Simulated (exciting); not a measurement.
# Core excitons at the O K edge of In2O3, part 2 of 3

How far do the exchange and direct terms reshape the O K edge of In2O3?

exciting sodium; X-ray absorption, core-level Bethe-Salpeter equation, exchange and statically screened direct term, Tamm-Dancoff, all-electron LAPW+lo LDA.

So far. Step 3 (A richer basis for the empty states): Against the first ground state the total energy moves by -5 meV an atom and the gap by -0.01 eV.

### 4. Screening, kernels and BSE for O atom 5

The absorber has 2 In at 2.12 Å and 2 In at 2.26 Å (4-fold, site symmetry 2).

Input file input.xml:

```
<input>
  <title>In2O3</title>
  <structure speciespath="." autormt="false" epslat="1.0e-5">
    <crystal>
      <basevect>5.1844636220 2.9932514677 9.1399753545</basevect>
      <basevect>-5.1844636220 2.9932514677 9.1399753545</basevect>
      <basevect>0.0000000000 -5.9865029354 9.1399753545</basevect>
    </crystal>
    <species speciesfile="In.xml" rmt="2.240">
      <atom coord="0.8573100000 0.8573100000 0.8573100000"/>
      <atom coord="0.6426900000 0.6426900000 0.6426900000"/>
      <atom coord="0.1426900000 0.1426900000 0.1426900000"/>
      <atom coord="0.3573100000 0.3573100000 0.3573100000"/>
    </species>
    <species speciesfile="O.xml" rmt="1.639">
      <atom coord="0.0480000000 0.7500000000 0.4520000000"/>
      <atom coord="0.7500000000 0.4520000000 0.0480000000"/>
      <atom coord="0.4520000000 0.0480000000 0.7500000000"/>
      <atom coord="0.9520000000 0.2500000000 0.5480000000"/>
      <atom coord="0.2500000000 0.5480000000 0.9520000000"/>
      <atom coord="0.5480000000 0.9520000000 0.2500000000"/>
    </species>
  </structure>
  <groundstate do="skip" xctype="LDA_PW" ngridk="3 3 3" rgkmax="6.5" gmaxvr="14" nempty="8" swidth="0.001" maxscl="100" epsengy="1e-5"/>
  <xs xstype="BSE" ngridk="3 3 3" ngridq="3 3 3" vkloff="0.097 0.273 0.493" rgkmax="6.5" nempty="46" gqmax="3" lmaxapwwf="5" lmaxemat="2" broad="0.01654" tevout="true">
    <energywindow intv="17.977 19.594" points="439"/>
    <screening screentype="full" nempty="76"/>
    <BSE xas="true" xasspecies="2" xasatom="1" xasedge="K" bsetype="singlet" nstlxas="1 42"/>
    <qpointset>
      <qpoint>0 0 0</qpoint>
    </qpointset>
    <plan>
      <doonly task="xsgeneigvec"/>
      <doonly task="writepmatxs"/>
      <doonly task="scrgeneigvec"/>
      <doonly task="scrwritepmat"/>
      <doonly task="screen"/>
      <doonly task="scrcoulint"/>
      <doonly task="exccoulint"/>
    </plan>
  </xs>
</input>
```

Input file input.xml for the last start (plan only):

```
  <plan>
    <doonly task="bse"/>
  </plan>
```

Run with:

```
OMP_NUM_THREADS=1 mpirun -n 2 exciting
OMP_NUM_THREADS=2 exciting
```

Numbers of over 12 decimals in the logs are rounded to 6 here.

What it wrote:

```text
| EXCITING SODIUM started for task xsgeneigvec ( 301)                          =
One-shot GS runs for BSE calculations
One-shot GS runs for k+qmt/2 grids
Info(xsgeneigvec): Generating eigenvectors for Q-point      1
Info(xsgeneigvec): Generation of eigenvectors finished
| EXCITING SODIUM started for task writepmatxs ( 320)                          =
Info(writepmatxs): Momentum matrix elements finished
| EXCITING SODIUM started for task scrgeneigvec ( 401)                         =
One-shot GS runs for BSE calculations
One-shot GS runs for k+qmt/2 grids
Info(xsgeneigvec): Generating eigenvectors for Q-point      1
Using screening GS parameters.
Info(xsgeneigvec): Generation of eigenvectors finished
| EXCITING SODIUM started for task scrwritepmat ( 420)                         =
Info(writepmatxs): Momentum matrix elements finished
Info(scrwritepmat): Momentum matrix elements for screening finished
| EXCITING SODIUM started for task screen ( 430)                               =
Info(screenlauncher): Calculating screening for unshifted q-grid.
Info(screenlauncher): Number of q points:       6
Info(screenlauncher): lowest (partially)  unoccupied state:     57
Info(screenlauncher): highest (partially) occupied state  :     56
Info(screenlauncher): number of occupied states considered:   56
Info(screenlauncher): number of unoccupied states considered:   77
Info(screenlauncher): Starting loop over q-points
Info(screenlauncher): Screening for unshifted q-grid finished
Info(screenlauncher): Screening finished
| EXCITING SODIUM started for task scrcoulint ( 440)                           =
Info(scrcoulintlauncher): Setting up screened Coulomb interaction matrix W.
Info(scrcoulintlauncher): Using momentum transfer vectors from list :   1 to  1
Info(scrcoulintlauncher): Calculating screened Coulomb interaction matrix W
Info(scrcoulintlauncher): Momentum transfer list index: iqmt=  1
Info(scrcoulintlauncher): Momentum transfer: vqmtl=   0.000   0.000   0.000
Info(scrcoulintlauncher): Calculating RR block of W
Info(scrcoulint): Inspecting occupations...
Info(setranges_modxs): Number of non-reduced k-points:       27
Info(setranges_modxs): Number of states considered:      103
Info(setranges_modxs): Number of (partially) occupied states:        2
Info(setranges_modxs): Highest (partially) occupied states:       56
Info(setranges_modxs): Number of (partially) unoccupied states:       47
Info(setranges_modxs): Lowest (partially) unoccupied states:       57
Info(scrcoulint): Selecting transitions...
Info(select_transitions): Inspecting transitions in the  band interval:
  lowest occupied state:   1
  highest occupied state:   2
  lowest unoccupied state:  57
  highest unoccupied state:  98
  Opening gap with a scissor of:      0.000/H      0.000/eV
Info(select_transitions): Number of participating transitions:    2268
Info(scrcoulint): Size of file SCCLI will be about     0.039744 GB
Info(scrcoulint): Using q-grid
Info(scrcoulint): Number of reduced q-points:      6
Info(scrcoulint): Number of non-reduced q-points:     27
Info(scrcoulint): Calculating W(G1,G2,qr) fourier coefficients
Info(scrcoulint): Calculating W matrix elements
Info(scrcoulintlauncher): Screened coulomb interaction finished for iqmt=   1
| EXCITING SODIUM started for task exccoulint ( 441)                           =
Info(exccoulintlauncher): Setting up exchange interaction matrix V.
Info(exccoulintlauncher): Using momentum transfer vectors from list :   1 to  1
Info(exccoulintlauncher):Calculating exchange interaction matrix V
Info(exccoulintlauncher): Momentum transfer list index: iqmt=  1
Info(exccoulintlauncher): Momentum transfer: vqmtl=   0.000   0.000   0.000
Info(exccoulintlauncher): Calculating RR block of V
Info(exccoulint): Inspecting occupations...
Info(setranges_modxs): Number of non-reduced k-points:       27
Info(setranges_modxs): Number of states considered:      103
Info(setranges_modxs): Number of (partially) occupied states:        2
Info(setranges_modxs): Highest (partially) occupied states:       56
Info(setranges_modxs): Number of (partially) unoccupied states:       47
Info(setranges_modxs): Lowest (partially) unoccupied states:       57
Info(exccoulint): Selecting transitions...
Info(select_transitions): Inspecting transitions in the  band interval:
  lowest occupied state:   1
  highest occupied state:   2
  lowest unoccupied state:  57
  highest unoccupied state:  98
  Opening gap with a scissor of:      0.000/H      0.000/eV
Info(select_transitions): Number of participating transitions:    2268
Info(exccoulint): Size of file EXCLI will be about     0.039744 GB
Info(exccoulint): Generating plane wave matrix elements for momentum transfer iqmt=   1
  Timing (in seconds)	   :     907.727
Info(exccoulint): Generating V matrix elements
Info(exccoulint): Zeroing Coulomb potential at G+qmt index:  1
Info(exccoulintlauncher): Exchange interaction finished for iqmt=   1
| EXCITING SODIUM started for task bse ( 445)                                  =
Info(bselauncher): Init time:    1.088545
Info(bselauncher): Setting up and diagonalizing BSE Hamiltonian.
Info(bselauncher): Using momentum transfer vectors from list :   1 to  1
Info(bselauncher): Distributing qmt-points over   1 processes.
Info(bselauncher): BSE type: singlet
Info(bselauncher): Momentum transfer list index: iqmt=  1
Info(bselauncher): Momentum transfer: vqmtl=   0.000   0.000   0.000
Info(bse): Inspecting occupations...
Info(setranges_modxs): Number of non-reduced k-points:       27
Info(setranges_modxs): Number of states considered:      103
Info(setranges_modxs): Number of (partially) occupied states:        2
Info(setranges_modxs): Highest (partially) occupied states:       56
Info(setranges_modxs): Number of (partially) unoccupied states:       47
Info(setranges_modxs): Lowest (partially) unoccupied states:       57
Info(select_transitions): Inspecting transitions in the  band interval:
  lowest occupied state:   1
  highest occupied state:   2
  lowest unoccupied state:  57
  highest unoccupied state:  98
  Opening gap with a scissor of:      0.000/H      0.000/eV
Info(select_transitions): Number of participating transitions:    2268
Info(bse): Selecting transitions...
Info(bse):bsegap (eV):   501.861385
Info(bse): Assembling BSE matrix
  RR/RA blocks of global BSE-Hamiltonian:
  Size of the Hamiltonian:    2268
  Number of k-points:      27
  Distributing matrix to   1 processes
  Local matrix shape   2268 x  2268
Info(bse): max local RAM needed for BSE matrices ~     0.076649 GB
Info(setup_bse_block): Setting up RR part of hamiltonian
Info(setup_bse_block): Singlet spin state
Info(bse): Diagonalizing RR Hamiltonian (TDA)
Info(bse): Invoking Lapack routine ZHEEVR
      2268 eigen solutions found in the interval:
         i1=       1 i2=    2268
Info(bse): Writing excition energies and oscillator strengths to text file.
Info(makespectrum_dist): Making spectrum using formula for coupling with time reversed AR basis.
Info(makespectrum_dist): Using formalism for vanishing momentum transfer.
Info(writederived): Writing quantities derived from the macroscopic dielectric function.
Info(bselauncher): Spectrum finished for iqmt=  1
Info(bselauncher): All done for BSE type singlet
```

The job ended after 38 min (2 MPI ranks of Arm Neoverse V1, shared host).

Wall time by task: xsgeneigvec 47 s, writepmatxs 16 s, scrgeneigvec 48 s, scrwritepmat 14 s, screen 9.8 min, scrcoulint 11 min, exccoulint 15 min, bse 16 s.

The O K spectrum of O atom 5 (energy from the Kohn–Sham onset, core level to the lowest empty state found on the meshes used, 501.17 eV; the ground-state mesh sets it, and the shifted mesh has its lowest transition 0.69 eV above it; Im ε scaled to the maximum of the singlet run; cut below the end of the band set):

```
E (eV)  isotropic  ε ⊥ c  ε ∥ c
  -2.5       0.02   0.02   0.02
  -2.0       0.02   0.03   0.02
  -1.5       0.03   0.03   0.03
  -1.0       0.04   0.04   0.03
  -0.5       0.05   0.06   0.05
   0.0       0.09   0.09   0.08
   0.5       0.14   0.15   0.12
   1.0       0.25   0.27   0.21
   1.5       0.38   0.41   0.31
   2.0       0.64   0.69   0.53
   2.5       0.88   0.96   0.70
   3.0       0.99   1.08   0.83
   3.5       0.80   0.84   0.73
   4.0       0.54   0.58   0.47
   4.5       0.40   0.42   0.34
   5.0       0.35   0.36   0.33
   5.5       0.43   0.40   0.49
   6.0       0.50   0.46   0.58
   6.5       0.59   0.56   0.64
   7.0       0.63   0.61   0.68
   7.5       0.63   0.60   0.69
   8.0       0.59   0.56   0.65
   8.5       0.44   0.41   0.50
   9.0       0.36   0.33   0.42
   9.5       0.31   0.28   0.39
  10.0       0.29   0.26   0.37
  10.5       0.24   0.23   0.27
  11.0       0.19   0.20   0.18
  11.5       0.17   0.19   0.15
  12.0       0.19   0.20   0.17
  12.5       0.17   0.18   0.15
  13.0       0.16   0.17   0.12
  13.5       0.15   0.17   0.11
  14.0       0.15   0.17   0.10
  14.5       0.13   0.15   0.10
  15.0       0.10   0.11   0.09
  15.5       0.08   0.08   0.08
  16.0       0.08   0.08   0.08
  16.5       0.08   0.08   0.09
  17.0       0.10   0.10   0.11
  17.5       0.12   0.11   0.12
  18.0       0.11   0.11   0.11
  18.5       0.11   0.11   0.12
  19.0       0.13   0.13   0.13
  19.5       0.13   0.12   0.13
  20.0       0.12   0.12   0.13
  20.5       0.12   0.12   0.12
  21.0       0.12   0.12   0.12
```

Maxima (height): 2.9 eV (1.00), 7.2 eV (0.64) and 12.1 eV (0.19).

The Hamiltonian has 2268 rows. The lowest groups of eigenvalues and the brightest ones, on the scale above (the program counts from the shifted mesh's onset, 0.69 eV higher). Core spinors bring spin-forbidden partners, so dark means forbidden by spin or by symmetry, and the shifted mesh splits states that symmetry would keep together:

```
energy (eV)  states within 10 meV  relative strength
      0.182                     2              0.085
      0.841                     2               0.17
      1.030                     2               0.30
      1.212                     2               0.29
      1.555                     2               0.21
      1.858                     2               0.27
      1.880                     1               0.83
      2.221                     2               0.56
      2.614                     2               0.75
      2.661                     2               0.58
      2.821                     1               0.87
      2.966                     2               0.58
      3.021                     1               1.00
```

### 5. Independent particles

input.xml, as its differences from that of step 4:

```diff
@@ -27,3 +27,3 @@
     <screening screentype="full" nempty="76"/>
-    <BSE xas="true" xasspecies="2" xasatom="1" xasedge="K" bsetype="singlet" nstlxas="1 42"/>
+    <BSE xas="true" xasspecies="2" xasatom="1" xasedge="K" bsetype="IP" nstlxas="1 42"/>
     <qpointset>
@@ -32,9 +32,3 @@
     <plan>
-      <doonly task="xsgeneigvec"/>
-      <doonly task="writepmatxs"/>
-      <doonly task="scrgeneigvec"/>
-      <doonly task="scrwritepmat"/>
-      <doonly task="screen"/>
-      <doonly task="scrcoulint"/>
-      <doonly task="exccoulint"/>
+      <doonly task="bse"/>
     </plan>
```

Run with:

```
OMP_NUM_THREADS=2 exciting
```

What it wrote:

```text
| EXCITING SODIUM started for task bse ( 445)                                  =
Info(bselauncher): Init time:    1.095453
Info(bselauncher): Setting up and diagonalizing BSE Hamiltonian.
Info(bselauncher): Using momentum transfer vectors from list :   1 to  1
Info(bselauncher): Distributing qmt-points over   1 processes.
Info(bselauncher): BSE type: IP
Info(bselauncher): Momentum transfer list index: iqmt=  1
Info(bselauncher): Momentum transfer: vqmtl=   0.000   0.000   0.000
Info(bse): Inspecting occupations...
Info(setranges_modxs): Number of non-reduced k-points:       27
[...]
highest unoccupied state:  98
  Opening gap with a scissor of:      0.000/H      0.000/eV
Info(select_transitions): Number of participating transitions:    2268
Info(bse): Selecting transitions...
Info(bse):bsegap (eV):   501.861385
Info(bse): IP requested, nothing much to do
Info(bse): Writing excition energies and oscillator strengths to text file.
Info(makespectrum_dist): Making spectrum using formula for coupling with time reversed AR basis.
Info(makespectrum_dist): Using formalism for vanishing momentum transfer.
Info(writederived): Writing quantities derived from the macroscopic dielectric function.
Info(bselauncher): Spectrum finished for iqmt=  1
Info(bselauncher): All done for BSE type IP
```

It took 3 s on 2 threads.

Maxima (height): 4.8 eV (0.62), 9.1 eV (0.76) and 19.8 eV (0.17). The spectrum differs from the singlet run by 69 % r.m.s. Moving the earlier curve by +2.0 eV leaves 32 %. The highest maximum lies at 9.1 eV (0.76), against 2.9 eV (1.00).

### 6. Exchange alone

input.xml, as its differences from that of step 5:

```diff
@@ -27,3 +27,3 @@
     <screening screentype="full" nempty="76"/>
-    <BSE xas="true" xasspecies="2" xasatom="1" xasedge="K" bsetype="IP" nstlxas="1 42"/>
+    <BSE xas="true" xasspecies="2" xasatom="1" xasedge="K" bsetype="RPA" nstlxas="1 42"/>
     <qpointset>
```

Run with:

```
OMP_NUM_THREADS=2 exciting
```

What it wrote:

```text
| EXCITING SODIUM started for task bse ( 445)                                  =
Info(bselauncher): Init time:    1.062329
Info(bselauncher): Setting up and diagonalizing BSE Hamiltonian.
Info(bselauncher): Using momentum transfer vectors from list :   1 to  1
Info(bselauncher): Distributing qmt-points over   1 processes.
Info(bselauncher): BSE type: RPA
Info(bselauncher): Momentum transfer list index: iqmt=  1
Info(bselauncher): Momentum transfer: vqmtl=   0.000   0.000   0.000
Info(bse): Inspecting occupations...
Info(setranges_modxs): Number of non-reduced k-points:       27
[...]
Info(setup_bse_block): Setting up RR part of hamiltonian
Info(setup_bse_block): Using RPA approximation
Info(bse): Diagonalizing RR Hamiltonian (TDA)
Info(bse): Invoking Lapack routine ZHEEVR
      2268 eigen solutions found in the interval:
         i1=       1 i2=    2268
Info(bse): Writing excition energies and oscillator strengths to text file.
Info(makespectrum_dist): Making spectrum using formula for coupling with time reversed AR basis.
Info(makespectrum_dist): Using formalism for vanishing momentum transfer.
Info(writederived): Writing quantities derived from the macroscopic dielectric function.
Info(bselauncher): Spectrum finished for iqmt=  1
Info(bselauncher): All done for BSE type RPA
```

The job ended after 16 s (2 threads).

Maxima (height): 4.8 eV (0.60), 9.2 eV (0.75) and 19.8 eV (0.17). Against the independent-particle run the r.m.s. difference is 3 %.

### 7. Direct term alone

input.xml, as its differences from that of step 6:

```diff
@@ -27,3 +27,3 @@
     <screening screentype="full" nempty="76"/>
-    <BSE xas="true" xasspecies="2" xasatom="1" xasedge="K" bsetype="RPA" nstlxas="1 42"/>
+    <BSE xas="true" xasspecies="2" xasatom="1" xasedge="K" bsetype="triplet" nstlxas="1 42"/>
     <qpointset>
```

Run with:

```
OMP_NUM_THREADS=2 exciting
```

What it wrote:

```text
| EXCITING SODIUM started for task bse ( 445)                                  =
Info(bselauncher): Init time:    1.077365
Info(bselauncher): Setting up and diagonalizing BSE Hamiltonian.
Info(bselauncher): Using momentum transfer vectors from list :   1 to  1
Info(bselauncher): Distributing qmt-points over   1 processes.
Info(bselauncher): BSE type: triplet
Info(bselauncher): Momentum transfer list index: iqmt=  1
Info(bselauncher): Momentum transfer: vqmtl=   0.000   0.000   0.000
Info(bse): Inspecting occupations...
[...]
Info(setup_bse_block): Setting up RR part of hamiltonian
Info(setup_bse_block): Triplet spin state
Info(bse): Diagonalizing RR Hamiltonian (TDA)
Info(bse): Invoking Lapack routine ZHEEVR
      2268 eigen solutions found in the interval:
         i1=       1 i2=    2268
Info(bse): Writing excition energies and oscillator strengths to text file.
Info(makespectrum_dist): Making spectrum using formula for coupling with time reversed AR basis.
Info(makespectrum_dist): Using formalism for vanishing momentum transfer.
Info(writederived): Writing quantities derived from the macroscopic dielectric function.
Info(bselauncher): Spectrum finished for iqmt=  1
Info(bselauncher): All done for BSE type triplet
```

Wall time 15 s (2 threads).

Maxima (height): 2.8 eV (1.02) and 7.2 eV (0.63). Against the singlet run the r.m.s. difference is 4 %.

[end of part 2 of 3]

[Banner, clock and machine lines of the logs are left out without a mark of their own.]

[Logs are printed without paths, hosts, clocks, repeated set-up lines and the standing remarks that a program may print on its own settings, such as how far it seeks lower states.]

[Hosts, paths, dates, database ids (printed as entryN), source tags and the programs' standing remarks are cut or masked in the printed files.]
